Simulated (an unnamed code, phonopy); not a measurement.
```xyz
2
Lattice="0.000 2.354 2.354 2.354 0.000 2.354 2.354 2.354 0.000" Properties=species:S:1:pos:R:3 pbc="T T T" subject="CaO (Lime, Fm-3m): phonons against volume" method="DFT LDA, scalar-relativistic, plane waves, PAW" program="unnamed code and phonopy 4.10.0" settings_of_one_run="cutoff 420 eV, 8×8×8 k-mesh, fixed occupations, 4×4×4 q-mesh" cost="14 runs, 2.7 min in all on 4 threads of Intel Xeon Platinum 8488C (Sapphire Rapids), shared host (the runs of this entry)" volume_expansion_coefficient_at_300_k="35.16 1e-6/K" isothermal_bulk_modulus_at_300_k="119.3 GPa" c_p_at_300_k="21.33 J/mol-atom/K" grueneisen_parameter_at_300_k="1.592" mean_mode_grueneisen_parameter_at_300_k="1.55"
Ca    0.000    0.000    0.000
O     2.354    2.354    2.354
```

[Logs are printed without paths, hosts, clocks, repeated set-up lines and the standing remarks that a program may print on its own settings, such as how far it seeks lower states.]

[Hosts, paths, dates, database ids (printed as entryN), source tags and the programs' standing remarks are cut or masked in the printed files.]

[A step with changed settings may run another functional than the one named; its input shows which.]
